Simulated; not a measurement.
**Tuning the hybrid under G0W0: WS2 (Tungstenite)**

How do the start's gap and the G0W0 gap of WS2 (Tungstenite) follow the exact-exchange fraction?

Program: an electronic-structure code. Level of theory: G0W0 on a series of starts, plane waves, PAW. Results are calculated unless marked as measured.

Most raw output is cut from this account.

## 1. The starting structure

The structure is hexagonal, space group P6_3/mmc (No. 194). The conventional cell has a = 3.153 Å, b = 3.153 Å, c = 12.323 Å, α = 90.00°, β = 90.00°, γ = 120.00°. Nearest to W lie 6 S at 2.40 Å. Nearest to S lie 3 W at 2.40 Å. Farther neighbours and most contacts between anions are not listed.

Structure file:

```cif
data_structure
_symmetry_space_group_name_H-M 'P 1'
_symmetry_Int_Tables_number 1
_cell_length_a 3.1532
_cell_length_b 3.1532
_cell_length_c 12.3230
_cell_angle_alpha 90.000
_cell_angle_beta 90.000
_cell_angle_gamma 120.000
_cell_volume 106.11
loop_
_atom_site_label
_atom_site_type_symbol
_atom_site_fract_x
_atom_site_fract_y
_atom_site_fract_z
_atom_site_occupancy
W1 W 0.33333 0.66667 0.25000 1
W2 W 0.66667 0.33333 0.75000 1
S3 S 0.33333 0.66667 0.62250 1
S4 S 0.66667 0.33333 0.12250 1
S5 S 0.33333 0.66667 0.87750 1
S6 S 0.66667 0.33333 0.37750 1
```

The cell and positions come from the Crystallography Open Database and are kept as given unless a step says otherwise. Spin-orbit coupling is left out unless a step names it.

## 2. Start PBE

G0W0 replaces the xc potential by the self-energy, built once from these orbitals. Only a window of levels is corrected, while the sums run over the empty bands that the input names. This step takes PAW set soft_1 files.

This step: G0W0 on PBE, plane waves, PAW; PAW set soft_1.

The input, input.yaml:

```yaml
crystal:
  lattice:
    - [3.1532, 0.0, 0.0]
    - [-1.5766, 2.7307513032, 0.0]
    - [0.0, 0.0, 12.323]
  atoms:
    - { symbol: W, position: [0.3333333333, 0.6666666667, 0.25] }
    - { symbol: W, position: [0.6666666667, 0.3333333333, 0.75] }
    - { symbol: S, position: [0.3333333333, 0.6666666667, 0.6225] }
    - { symbol: S, position: [0.6666666667, 0.3333333333, 0.1225] }
    - { symbol: S, position: [0.3333333333, 0.6666666667, 0.8775] }
    - { symbol: S, position: [0.6666666667, 0.3333333333, 0.3775] }
kpoints:
  mp_grid: { grid: [6, 6, 2] }
hamiltonian:
  xc: pbe
  pseudopotentials: { kind: paw, paw: { folder: soft_1 } }
scf:
  occupations: { method: fixed }
gw:
  n_empty_bands: 442
  ecut_chi: 150.0
  qp_bands: [v2, c2]
  qp_kpoints: band_edges
  screening: { model: contour_deformation }
```

On the command line:

```bash
dft run input.yaml --threads 4 --pin off --max-ram 138240MiB --backend cuda --events-out ev --progress --plain --runs-dir out --devices 1 --max-vram 26GiB
```

Wall time 27 s (1 × NVIDIA H100 80GB HBM3 (shared by 3 runs) with 4 threads of AMD EPYC 7R13 (Zen 3), shared host); peak memory 1.7 GiB; 45 s of CPU time.

This step gave:

```
bands summed                                 : 468
RPA ε∞ on this mesh (eigenvalues)            : 5.918, 13.93, 13.93
plane waves in the screening matrix          : 439
q-points in the mesh                         : 72
G0W0 gap on the mesh                         : 1.370 eV
k of the valence top                         : 0, 0, 0
k of the conduction bottom                   : 0.1667, 0.1667, 0
starting gap on the mesh                     : 0.9782 eV
Z at the valence top                         : 0.7560
Z at the conduction bottom                   : 0.7674
least direct G0W0 gap on the computed points : 2.321 eV
```

The gap on the mesh goes from 0.98 eV to 1.37 eV, a correction of +0.39 eV. Between the two edge states, bare exchange in place of the xc potential would open the gap by 4.62 eV, and correlation takes back 4.23 eV.

## 3. Start PBE with 10 % screened exact exchange

The share of exact exchange in the start is moved, to follow start and result together. These starts are built on PBE, whatever the semilocal base run was.

This step: G0W0 on PBE, screened, (fraction 0.1, omega 0.2078 1/A), plane waves, PAW; PAW set soft_1.

input.yaml, as its differences from that of step 2:

```diff
@@ -15,3 +15,6 @@
 hamiltonian:
-  xc: pbe
+  xc:
+    exchange: pbe
+    correlation: pbe
+    exx: { coeff: 0.1, omega: 0.2078 }
   pseudopotentials: { kind: paw, paw: { folder: soft_1 } }
```

The job ended after 59 s (1 × NVIDIA H100 80GB HBM3 (shared by 3 runs) with 4 threads; peak memory 2.1 GiB; 77 s of CPU time).

Numbers from this step:

```yaml
bands_summed: 468
rpa_eps_infinity_on_this_mesh_eigenvalues: 5.488, 12.66, 12.66
plane_waves_in_the_screening_matrix: 439
q_points_in_the_mesh: 72
g0w0_gap_on_the_mesh: 1.451 eV
k_of_the_valence_top: 0, 0, 0
k_of_the_conduction_bottom: 0.1667, 0.1667, 0
starting_gap_on_the_mesh: 1.180 eV
z_at_the_valence_top: 0.7667
z_at_the_conduction_bottom: 0.7774
least_direct_g0w0_gap_on_the_computed_points: 2.392 eV
```

Against the run with 6×6×2 mesh, 442 empty bands, screening to 150 eV, PAW set soft_1 files on PBE, the gap moves by +0.08 eV, while the start moved by +0.20 eV.

## 4. Start PBE with 15 % screened exact exchange

This step: G0W0 on PBE, screened, (fraction 0.15, omega 0.2078 1/A), plane waves, PAW; PAW set soft_1.

input.yaml, as its differences from that of step 3:

```diff
@@ -18,3 +18,3 @@
     correlation: pbe
-    exx: { coeff: 0.1, omega: 0.2078 }
+    exx: { coeff: 0.15, omega: 0.2078 }
   pseudopotentials: { kind: paw, paw: { folder: soft_1 } }
```

Wall time 55 s (1 × NVIDIA H100 80GB HBM3 (shared by 3 runs) with 4 threads); peak memory 2.1 GiB.

This step gave:

```
bands summed                                 : 468
RPA ε∞ on this mesh (eigenvalues)            : 5.303, 12.11, 12.11
plane waves in the screening matrix          : 439
G0W0 gap on the mesh                         : 1.491 eV
k of the valence top                         : 0, 0, 0
k of the conduction bottom                   : 0.1667, 0.1667, 0
starting gap on the mesh                     : 1.284 eV
least direct G0W0 gap on the computed points : 2.427 eV
```

Against the run with 6×6×2 mesh, 442 empty bands, screening to 150 eV, PAW set soft_1 files on PBE with 10 % screened exact exchange, the gap moves by +0.04 eV, while the start moved by +0.10 eV.

## 5. Start PBE with 20 % screened exact exchange

This step: G0W0 on PBE, screened, (fraction 0.2, omega 0.2078 1/A), plane waves, PAW; PAW set soft_1.

input.yaml, as its differences from that of step 4:

```diff
@@ -18,3 +18,3 @@
     correlation: pbe
-    exx: { coeff: 0.15, omega: 0.2078 }
+    exx: { coeff: 0.2, omega: 0.2078 }
   pseudopotentials: { kind: paw, paw: { folder: soft_1 } }
```

Wall time 48 s (1 × NVIDIA H100 80GB HBM3 (shared by 3 runs) with 4 threads); peak memory 2.1 GiB; 57 s of CPU time.

This step gave:

* bands summed: 468
* RPA ε∞ on this mesh (eigenvalues): 5.133, 11.60, 11.60
* plane waves in the screening matrix: 439
* G0W0 gap on the mesh: 1.532 eV
* k of the valence top: 0, 0, 0
* k of the conduction bottom: 0.1667, 0.1667, 0
* starting gap on the mesh: 1.392 eV
* least direct G0W0 gap on the computed points: 2.461 eV

Against the run with 6×6×2 mesh, 442 empty bands, screening to 150 eV, PAW set soft_1 files on PBE with 15 % screened exact exchange, the gap moves by +0.04 eV, while the start moved by +0.11 eV.

## 6. Start PBE with 75 % screened exact exchange

This step: G0W0 on PBE, screened, (fraction 0.75, omega 0.2078 1/A), plane waves, PAW; PAW set soft_1.

input.yaml, as its differences from that of step 5:

```diff
@@ -18,3 +18,3 @@
     correlation: pbe
-    exx: { coeff: 0.2, omega: 0.2078 }
+    exx: { coeff: 0.75, omega: 0.2078 }
   pseudopotentials: { kind: paw, paw: { folder: soft_1 } }
```

Elapsed: 52 s, on 1 × NVIDIA H100 80GB HBM3 (shared by 3 runs) with 4 threads; peak memory 2.2 GiB; 72 s of CPU time.

This step gave:

| Quantity | Value |
| --- | --- |
| bands summed | 468 |
| RPA ε∞ on this mesh (eigenvalues) | 3.915, 7.947, 7.947 |
| plane waves in the screening matrix | 439 |
| G0W0 gap on the mesh | 1.974 eV |
| k of the valence top | 0, 0, 0 |
| k of the conduction bottom | 0.1667, 0.1667, 0 |
| starting gap on the mesh | 2.728 eV |
| least direct G0W0 gap on the computed points | 2.778 eV |

Against the run with 6×6×2 mesh, 442 empty bands, screening to 150 eV, PAW set soft_1 files on PBE with 20 % screened exact exchange, the gap moves by +0.44 eV, while the start moved by +1.34 eV.

## 7. Start PBE with 90 % screened exact exchange

This step: G0W0 on PBE, screened, (fraction 0.9, omega 0.2078 1/A), plane waves, PAW; PAW set soft_1.

input.yaml, as its differences from that of step 6:

```diff
@@ -18,3 +18,3 @@
     correlation: pbe
-    exx: { coeff: 0.75, omega: 0.2078 }
+    exx: { coeff: 0.9, omega: 0.2078 }
   pseudopotentials: { kind: paw, paw: { folder: soft_1 } }
```

The job ended after 62 s (1 × NVIDIA H100 80GB HBM3 (shared by 3 runs) with 4 threads; peak memory 2.1 GiB; 86 s of CPU time).

Numbers from this step:

```
bands summed                                 : 468
RPA ε∞ on this mesh (eigenvalues)            : 3.704, 7.328, 7.328
plane waves in the screening matrix          : 439
G0W0 gap on the mesh                         : 2.094 eV
k of the valence top                         : 0, 0, 0
k of the conduction bottom                   : 0.1667, 0.1667, 0
starting gap on the mesh                     : 3.141 eV
least direct G0W0 gap on the computed points : 2.849 eV
```

Against the run with 6×6×2 mesh, 442 empty bands, screening to 150 eV, PAW set soft_1 files on PBE with 75 % screened exact exchange, the gap moves by +0.12 eV, while the start moved by +0.41 eV.

## 8. The series

All with 6×6×2 mesh, 442 empty bands, screening to 150 eV, PAW set soft_1 files. The hybrids mix exact exchange into PBE, at short range alone; the row at zero is PBE. Times are wall times on 1 × NVIDIA H100 80GB HBM3 (shared by 3 runs) with 4 threads of AMD EPYC 7R13 (Zen 3), shared host, good to a factor of about two.

| exact-exchange fraction | starting gap (eV) | G0W0 gap (eV) | shift (eV) | mean RPA ε∞ | time |
| --- | --- | --- | --- | --- | --- |
| 0 | 0.98 | 1.37 | +0.39 | 11.26 | 27 s |
| 0.1 | 1.18 | 1.45 | +0.27 | 10.27 | 59 s |
| 0.15 | 1.28 | 1.49 | +0.21 | 9.84 | 55 s |
| 0.2 | 1.39 | 1.53 | +0.14 | 9.44 | 48 s |
| 0.75 | 2.73 | 1.97 | −0.75 | 6.60 | 52 s |
| 0.9 | 3.14 | 2.09 | −1.05 | 6.12 | 62 s |

The parts of the quasiparticle energy at the two band edges (eV; QP = start + Σx + Σc − Vxc):

| run | edge | start | Σx | Σc | Vxc | Z | QP |
| --- | --- | --- | --- | --- | --- | --- | --- |
| PBE | valence top | 11.72 | -19.49 | 0.43 | -18.80 | 0.76 | 11.46 |
| PBE | conduction bottom | 12.70 | -12.98 | -3.80 | -16.91 | 0.77 | 12.83 |
| PBE with 90 % screened exact exchange | valence top | 10.38 | -19.53 | 0.52 | -19.64 | 0.83 | 11.01 |
| PBE with 90 % screened exact exchange | conduction bottom | 13.53 | -12.29 | -3.57 | -15.44 | 0.84 | 13.11 |

For a hybrid start, Vxc holds its share of exact exchange.

## 9. Results

* PBE: start 0.98 eV, G0W0 1.37 eV
* PBE with 10 % screened exact exchange: start 1.18 eV, G0W0 1.45 eV
* PBE with 15 % screened exact exchange: start 1.28 eV, G0W0 1.49 eV
* PBE with 20 % screened exact exchange: start 1.39 eV, G0W0 1.53 eV
* PBE with 75 % screened exact exchange: start 2.73 eV, G0W0 1.97 eV
* PBE with 90 % screened exact exchange: start 3.14 eV, G0W0 2.09 eV
* known limits: not at the basis limit; no spin-orbit coupling; coarse k mesh

From 0 to 0.9 the starting gap changes by +2.16 eV and the G0W0 gap by +0.72 eV, while the mean ε∞ goes from 11.26 to 6.12. Bands and cutoff are finite, so the gap is not at the basis limit. The miss can reach some tenths of an eV and take either sign; the mesh is an error of its own. The 6×6×2 mesh is coarse for this cell (its supercell is 19 Å along the shortest edge). The RPA ε∞ on it, from the PBE start, is 5.92 and 13.93; such meshes misread the long-range screening, most where the gap is narrow. The many-body steps are scalar-relativistic: spin-orbit coupling is not in them.

[Paths, hosts, dates, memory and timing lines, banners, echoed tables and standing remarks are left out of the program output.]

[Logs are printed without paths, hosts, clocks, repeated set-up lines and the standing remarks that a program may print on its own settings, such as how far it seeks lower states.]

[Runs of the session that timed out or met a known fault of the program may be left out.]

[Cells called generated may have been cut or substituted from an entry of the Crystallography Open Database or the Materials Project.]

[Hosts, paths, dates, database ids (printed as entryN), source tags and the programs' standing remarks are cut or masked in the printed files.]
